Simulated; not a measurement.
# Cu_Zn in ZnO (P6_3mc), charge +1, part 2 of 2

How does the lattice of ZnO (P6_3mc) respond to Cu_Zn at charge +1, and which states lie at the filling edge? The model is a cell of 72 host atoms with 1 Zn taken out and 1 Cu put in.

Plane-wave PAW DFT, r2SCAN; relaxation and single points of a defect supercell at fixed charge in a uniform background.

So far: Starting point; Relaxation, r2SCAN.

### 3. Single point

Level of this step: plane-wave PAW DFT, r2SCAN; single point of a charged defect supercell on the structure relaxed with r2SCAN; PAW set soft_1.

Defect states can disperse in a cell of this size, so the energy is taken again at a 2×2×2 shifted mesh, on the relaxed structure. This run also reports how far each state near the gap is spread.

The sampling is now a 2×2×2 shifted mesh.

Input file qp1.point/input.yaml:

```yaml
crystal:
  checkpoint: "../qp1.relax.run"
  host: checkpoint
total_charge: 1
basis:
  ecutwfc: 500
  xc_grid: 2
hamiltonian:
  xc: r2scan
  pseudopotentials: { kind: paw, paw: { folder: soft_1 } }
kpoints:
  mp_grid: { grid: [2, 2, 2], shift: [0.5, 0.5, 0.5] }
scf:
  occupations: { method: fermi_dirac, width: 0.01 }
  max_iter: 80
output:
  forces: true
  eigenvalues: true
  charged_corrections:
    epsilon: [5.3, 5.3, 5.34]
    static_epsilon: [10.07, 10.07, 10.93]
    defect_position: [0.444444, 0.555556, 0.500209]
  eigenstates: { localisation: true }
  populations: true
  band_densities: [{ bands: [v1, v1] }, { bands: [c1, c1] }]
  write_density: true
  write_potential: true
  volumetric_format: npy
  elf: true
checkpoint:
  read: "../qp1.relax.run"
  write: "../qp1.point.run"
  compress: false
  write_wavefunctions: false
  write_every: 100000
```

Command:

```console
dft run input.yaml --threads 8 --pin off --max-ram 15073MiB --backend cpu --events-out ev --progress --plain --runs-dir out
```

Numbers of over 12 decimals in the logs are rounded to 6 here.

Log:

```text
[...]
crystal.checkpoint: the structure is that of <dir>, a `relax` run, at its step 7: its result, under r2scan at a charge of 1 e; 72 atoms read, 0 with a starting moment; crystal.structure_sha256 for this input is
[...]
Crystal: 72 atoms, lattice volume = 850.248 Å³
Basis set: ecut = 500 eV, 21561 PW (Γ), exchange–correlation on 144×144×160 points (8 copies of the dense FFT grid, shifted against one another)
Bands: 399, of which v1, the nominal top of the filled ones, is band 327 counted from 1 (326 counted from 0)
Symmetry: 1 space group operations
[...]
k-points: 4 of 8 (time reversal used)
[...]
Stability of the state it starts from, as read at its close in the unpolarized treatment: not read negative (Ritz values of 1 − χ₀K, real part plus size of imaginary part, from 1.2 to 16, by its mixing steps under no symmetry)
[...]
SCF iter  36: F=-143527.276170 eV  HF=-143527.276170 eV  |F-HF|=8.10e-8  |Δ(HF+E_count)|=   7.63e-9  Δρ=3.37e-6  dr2=9.46e-8  dr2_τ=1.56e-9  ethr=1.53e-11  ⟨swp⟩=11.8  Hψ=12417  notcnv=0
SCF 1 converged in 36 iterations: F = -143527.276170 eV  dr2 = 9.46e-8
[...]
SCF converged after 36 iterations
Free energy (F): -143527.276170 eV
[...]
Internal energy: -143527.256086 eV  (E = F + TS)
E sigma→0 (E₀):  -143527.266128 eV
Entropy (-TS):   -0.020085 eV (-0.279 meV/atom)
Fermi energy:    6.989048 eV
[...]
--- Forces (eV/Å), atoms counted from 1 ---
  atom   1  Zn     0.04049046    -0.00009175    -0.00243565
  atom   2  Zn     0.01029431     0.02133517    -0.01589222
  [... 6 atoms left out ...]
  atom   9  Zn     0.03750110     0.01662535    -0.02935876
  [... 1 atom left out ...]
  atom  11  O      0.05833023     0.16925249     0.02546986
  [... 1 atom left out ...]
  atom  13  Zn     0.01423094     0.05744943     0.01112979
  [... 19 atoms left out ...]
  atom  33  Zn     0.02068984    -0.02683420     0.07401392
  [... 1 atom left out ...]
  atom  35  O      0.23225684    -0.10643317    -0.05311984
  [... 1 atom left out ...]
  atom  37  Zn    -0.05946019     0.02140036    -0.02788820
  atom  38  Cu    -0.10400591     0.06246257    -0.02465440
  [... 1 atom left out ...]
  atom  40  O      0.02177685    -0.07853495     0.16672379
  atom  41  Zn    -0.01708714    -0.01803611     0.00566300
  [... 1 atom left out ...]
  atom  43  O     -0.09945496    -0.05082853    -0.08733944
  [... 29 atoms left out ...]
  max |Σ_I F_I| component: 3.38e-2 eV/Å
[...]
F Makov-Payne    = n/a  (the rows are of the electrons' constant alone; dft place-levels tells what screens the charge)
[...]
--- Band table (eV) ---
[...]
[... further k-points left out ...]
--- Löwdin populations: 72 sites ---
  site symbol       q [e]
     0     Zn     10.5118
     1     Zn     10.5127
  [... 6 atoms left out ...]
     8     Zn     10.5052
  [... 1 atom left out ...]
    10      O      7.2003
  [... 1 atom left out ...]
    12     Zn     10.5061
  [... 19 atoms left out ...]
    32     Zn     10.5059
  [... 1 atom left out ...]
    34      O      7.1980
  [... 1 atom left out ...]
    36     Zn     10.5073
    37     Cu     17.8056
  [... 1 atom left out ...]
    39      O      7.2081
    40     Zn     10.5063
  [... 1 atom left out ...]
    42      O      7.1924
  [... 29 atoms left out ...]
  spilling = 0.008942 (of n_electrons = 654.000000)
--- Band densities, each state counted as filled ---
  window                                       electrons  max residual (eV)  cut levels
  bands: [v1, v1]                               2.000000             7.5e-9           0
  bands: [c1, c1]                               2.000000             9.1e-9           0
```

Run time: 2.9 min. Hardware: 8 threads of Arm Neoverse V2, shared host; peak memory 7.7 GiB.

In the SCF lines HF is the Harris–Foulkes energy and dr2 the Hartree energy of the density residual, in eV; the loop may stop once dr2 is under the threshold and the program's other checks hold. Hψ counts applications of the Hamiltonian.

Under r2SCAN at a 2×2×2 shifted mesh the largest force component on this structure is 0.23 eV/Å, so it isn't at rest in these settings.

States next to the filling edge at the first k-point, on the run's own zero (eigenstates.tsv). The participation number counts the atoms that a state is spread over, of 72; bands count from 0.

| spin | band | energy (eV) | occupation | participation | largest share on | share |
| --- | --- | --- | --- | --- | --- | --- |
| both | 322 | 6.510 | 2.00 | 53.9 | O39 | 0.04 |
| both | 323 | 6.602 | 2.00 | 53.2 | Cu38 | 0.04 |
| both | 324 | 6.673 | 2.00 | 46.7 | Cu38 | 0.05 |
| both | 325 | 6.809 | 2.00 | 5.2 | Cu38 | 0.41 |
| both | 326 | 6.968 | 1.79 | 4.7 | Cu38 | 0.42 |
| both | 327 | 6.987 | 1.12 | 5.7 | Cu38 | 0.39 |
| both | 328 | 9.577 | 0.00 | 71.4 | O51 | 0.02 |
| both | 329 | 10.452 | 0.00 | 60.1 | O19 | 0.02 |
| both | 330 | 10.465 | 0.00 | 60.1 | Zn34 | 0.02 |
| both | 331 | 10.742 | 0.00 | 70.6 | O4 | 0.02 |
| both | 332 | 11.375 | 0.00 | 58.7 | O23 | 0.03 |

Löwdin populations of the atoms near the centre, and their excess over far atoms of the same element, which can also hold differences between inequivalent host sites (the log counts sites from 0):

| atom | distance from the centre (Å) | electrons | excess |
| --- | --- | --- | --- |
| Cu38 | 0.02 | 17.806 | - |
| O35 | 1.92 | 7.198 | -0.105 |
| O40 | 1.95 | 7.208 | -0.095 |
| O43 | 1.95 | 7.192 | -0.111 |
| O11 | 1.98 | 7.200 | -0.103 |
| Zn13 | 3.19 | 10.506 | -0.007 |
| Zn37 | 3.20 | 10.507 | -0.006 |
| Zn41 | 3.20 | 10.506 | -0.007 |

Valence density in the ac plane at fractional y = 0.556, through the centre, with atoms of Zn and O and Cu within 0.45 Å of it. It is the smooth field of the valence electrons, not physical close to the nuclei.

Ten steps, logarithmic in the rise over the least value, from '_' (0 e/Å³) to '@' (43 e/Å³), each cell a mean:
```
..--**##++..........::**##++..........--**##==........
__..::::..__......__..::::..__......__..::::..__......
______________________________________________________
______________________________________________________
______________________________________________________
__..::::....__..____..::::....__....__..::::....__....
..::==++==....____..::==++--....____..::==++==....____
..--++**==::______..--++**==::______..--++**==::______
__::--==--..________::--==--..________::--==::..______
____......__________....::..____________......________
__..====--..________::++**--..________..====::..______
..--##%%**..______..==@@@@##::______..--##%%++..______
..::**##++..__..__..--%%%%**::........--**##==........
__..::::..____....__..----::........__..::::..__......
______________________________________________________
______________________________________________________
______________________________________________________
__..::::....__..____..::::....__..____..::::....__..__
..::==++==::..____..::==++==::..____..--==++==::..____
..--++**==::______..--++**==::______..--++**==::______
__..--==::..________..--==::..________::--==::..______
____......____________......____________......________
__..====::..________..====::..________..====::..______
..--##@@**..______..--%%%%**::______..--##@@++::______
```
Columns run along a (9.7 Å), rows up along c (10.4 Å). Atoms in or near the plane, at fractional coordinates: Zn at (0.11, 0.00), O at (0.11, 0.19), Zn at (0.11, 0.50), O at (0.11, 0.69), Zn at (0.44, 0.00), O at (0.44, 0.19), Cu at (0.44, 0.50), O at (0.45, 0.69), Zn at (0.78, 0.00), O at (0.78, 0.19), Zn at (0.78, 0.50), O at (0.78, 0.69).

Electrostatic potential energy in the ac plane at fractional y = 0.556, through the centre, with atoms of Zn and O and Cu within 0.45 Å of it. With pseudopotentials it is smooth inside the atoms' cores, unlike the true potential.

Values in eV, 13 rows by 16 columns, each cell a mean:
```
  0 -32 -29   3  10   6 -22 -34  -6  10   9 -11 -35 -18   8  10
 11   9   9  11  11  11   9   8  10  11  11  10   8  10  11  11
  9  11  11   9   5   8  11  11  10   6   6  10  11  10   7   5
  6 -20 -17   6   3   7 -10 -22   2   3   5  -1 -25  -6   6   3
  9 -14 -12   9  10  10  -7 -19   5  10  10   2 -19  -2  10  10
  5 -17 -15   6  11   8 -11 -19   2  11  10  -3 -21  -7   9  11
 -6 -47 -44  -3  10   3 -38 -49 -14   9   8 -23 -50 -31   7  10
  8  -6  -4   8  11  10  -1  -7   6  11  10   3  -9   1  10  11
 10  11  11  10   9  10  11  11  11   9  10  11  11  11  10   9
  8   0   1   8   2   7   4  -2   7   2   4   7  -3   5   5   2
  6 -28 -26   7   8   9 -17 -32   0   8   8  -5 -33 -12   9   8
 10  -1   0  10  11  10   3  -3   8  11  11   7  -4   5  11  11
 -4 -41 -38   0  10   5 -32 -44 -12  10   9 -18 -45 -27   7  10
```
Columns run along a (9.7 Å; values clipped at the 3rd and 97th percentile), rows up along c (10.4 Å). Atoms in or near the plane, at fractional coordinates: Zn at (0.11, 0.00), O at (0.11, 0.19), Zn at (0.11, 0.50), O at (0.11, 0.69), Zn at (0.44, 0.00), O at (0.44, 0.19), Cu at (0.44, 0.50), O at (0.45, 0.69), Zn at (0.78, 0.00), O at (0.78, 0.19), Zn at (0.78, 0.50), O at (0.78, 0.69).

ELF in the ac plane at fractional y = 0.556, through the centre, with atoms of Zn and O and Cu within 0.45 Å of it. It is the smooth field of the valence electrons, not physical close to the nuclei.

Ten even steps from '0' (0.00) to '9' (0.79), each cell a mean:
```
210001365210001365210001365
311111576311111576311112576
211111354211111354211111354
100000111100000111100000111
112321111112221111112321111
168983111158873111268973111
399897211399897211499897211
598698311597698311597698311
489997201489996201489996201
123332000123332000123332000
110011100112211110110011111
110001122115731132100001232
210001354114521365210001365
311111465211112576211112576
211111344211111354211111354
000000111000000111000000111
113321111113321111113321111
168984111268973111268983111
399897211399897211499897211
598698311597698311597698311
489996201489996201489996200
123332000123332000123332000
110011111110011111110011111
100001132110001132110001232
```
Columns run along a (9.7 Å), rows up along c (10.4 Å). Atoms in or near the plane, at fractional coordinates: Zn at (0.11, 0.00), O at (0.11, 0.19), Zn at (0.11, 0.50), O at (0.11, 0.69), Zn at (0.44, 0.00), O at (0.44, 0.19), Cu at (0.44, 0.50), O at (0.45, 0.69), Zn at (0.78, 0.00), O at (0.78, 0.19), Zn at (0.78, 0.50), O at (0.78, 0.69).

From the caveats of place-levels on the r2SCAN run of this state at a 2×2×2 shifted mesh, each cut to its opening words:

- charge +1: it parts from the run at its places by a charge that spreads by about 2.4 Å along one vector (1.5 Å or more is wide), by its potential at epsilon [5.3, 5.3, [...]

### 4. Summary of results

- charge: +1
- total moment: none, the run has no spin polarisation
- energy over the lowest state of this charge, uncorrected: 0.42 eV
- energy gained in the first finished relaxation of this state as set up: 1.06 eV, from the randomly displaced start
- largest displacement from the ideal sites: 0.05 Å
- neighbours of Cu38: O 1.94, O 1.95, O 1.95, O 1.96, Zn 3.19, Zn 3.19, Zn 3.20, Zn 3.21, Zn 3.21, Zn 3.22, Zn 3.23, O 3.23, Zn 3.23, Zn 3.24 Å
- correction by place-levels, image charge and alignment (r2SCAN): 0.16 eV
- move of Cu38 off its site: 0.02 Å
- states at the filling edge: filled in part

At charge +1 the cell relaxes by 1.06 eV from its start (a figure that depends in part on that start) in its first finished relaxation; after the last one (r2SCAN) atoms stand up to 0.05 Å from the ideal sites. place-levels (r2SCAN) holds charge +1 at 2 μB (lowest) and 0 μB (0.37 eV over the lowest), and puts (+1/0) at 0.03 eV above the valence top, with a gap of 1.23 eV. Another run of this charge, with another spin or start, lies 0.42 eV lower under r2SCAN at a 2×2×2 shifted mesh, so this is not the ground state. The energy fell by 1.058 eV from the randomly displaced start; against the sites as typed, O35 ends farthest off, by 0.05 Å, once the mean shift is taken out. Under r2SCAN at a 2×2×2 shifted mesh, some levels at the filling edge are filled in part, under a smearing of 0.01 eV. Limits: r2SCAN makes the gap too small and tends to spread out bound carriers; force components of up to 0.23 eV/Å remain in a run at the final settings.

[Logs are printed without paths, hosts, clocks, repeated set-up lines and the standing remarks that a program may print on its own settings, such as how far it seeks lower states.]

[Hosts, paths, dates, database ids (printed as entryN), source tags and the programs' standing remarks are cut or masked in the printed files.]

[A defect's name tells the site on which it was built; relaxed atoms can leave that site.]

[For some hosts the program warned that the k-mesh of the response run may be too coarse for force constants and the static dielectric constant; such warnings are not shown here.]
